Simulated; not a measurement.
# LiPb (Pm-3m): vibrational entropy S against temperature, fitted and tested on a withheld row

The database entry behind the starting cell is an old determination (1941), so it need not match the best structure at ambient conditions.

System: LiPb (Pm-3m), 1 Li and 1 Pb in the cell. Cell as run: a = 3.514, b = 3.514, c = 3.514 Å, angles 90.0, 90.0, 90.0°, 2 atoms. From the study “LiPb (Pm-3m): from the cell to its phonons”.

Method: DFT PBEsol, scalar-relativistic, plane waves, PseudoDojo norm-conserving pseudopotentials. Settings shared by all rows: cutoff 1006.82 eV, 12×12×12 k-mesh, 4×4×4 q-mesh, Methfessel-Paxton occupations, smearing width 0.15 eV. The program's warnings: eigensolver not converged. The phonon runs are without spin polarisation, although the cell has an odd electron count. Spin-orbit coupling is left out, which can matter for the heavy elements here. A phonon run warned that its eigensolver left some bands unconverged in a pass. These are harmonic frequencies at zero temperature: anharmonic shifts, linewidths and thermal expansion are left out.

Harmonic thermodynamic functions per atom, from the density of states. Interpolated from a 4×4×4 q mesh.

Computed values, one withheld:

```csv
temperature (K),vibrational entropy S (J/mol-atom/K)
0,0.00
50,10.04
100,19.48
200,33.00
300,42.24
400,49.09
500,?
600,58.96
700,62.75
800,66.05
900,68.96
1000,71.58
```

Q: What vibrational entropy S should the row at temperature = 500 K hold? Fit a suitable law to the other rows.

**Law.** At high temperature the harmonic entropy is S = 3R [ln(T/θ₀) + 1] + b/T², with kθ₀ the geometric mean of ħω, so S − 3R ln T is a straight line in 1/T² (3R = 24.943 J/(mol K), T in K). Only rows from 300 K up are used. In symbols, S − 3R ln T = c0 + c1 (10⁴/T²), with vibrational entropy S in J/mol-atom/K.

**Fit.** Least squares on 7 rows: the means are 0.0371096 for 10⁴/T² and -100.539 for S − 3R ln T; the sums about the means are Sxx = 0.00829651 and Sxy = 0.0572056. So c1 = Sxy/Sxx = 6.8951 and c0 = -100.539 − c1 × 0.0371096 = -100.795.

```csv
temperature (K),10⁴/T²,S − 3R ln T,computed,fit,computed − fit
300,0.11111,-100.0317,42.24,42.243,-0.003
400,0.0625,-100.3575,49.09,49.083,0.007
600,0.027778,-100.6012,58.96,58.958,0.002
700,0.020408,-100.6562,62.75,62.752,-0.002
800,0.015625,-100.6869,66.05,66.050,0.000
900,0.012346,-100.7149,68.96,68.965,-0.005
1000,0.01,-100.7229,71.58,71.577,0.003
```

The intercept is 3R (1 − ln θ₀), so θ₀ = exp(1 − c0/3R) = 155 K, or 107 cm⁻¹.

**Prediction.** At temperature = 500 K, 10⁴/T² = 0.04, the fit gives S − 3R ln T = -100.5192, so the law predicts 54.494 J/mol-atom/K. The computed value is 54.50 J/mol-atom/K, within one unit of its last digit of the prediction. The row lies between fitted rows, so this is an interpolation.

Cost of the run (DFPT phonons, PBEsol, LiPb, 2 atoms, k-mesh 12×12×12, cutoff 1006.8 eV, q-mesh 4×4×4): 6.6 min of wall time on 4 threads of Arm Neoverse V2, shared host.

[Logs are printed without paths, hosts, clocks, repeated set-up lines and the standing remarks that a program may print on its own settings, such as how far it seeks lower states.]

[Hosts, paths, dates, database ids (printed as entryN), source tags and the programs' standing remarks are cut or masked in the printed files.]
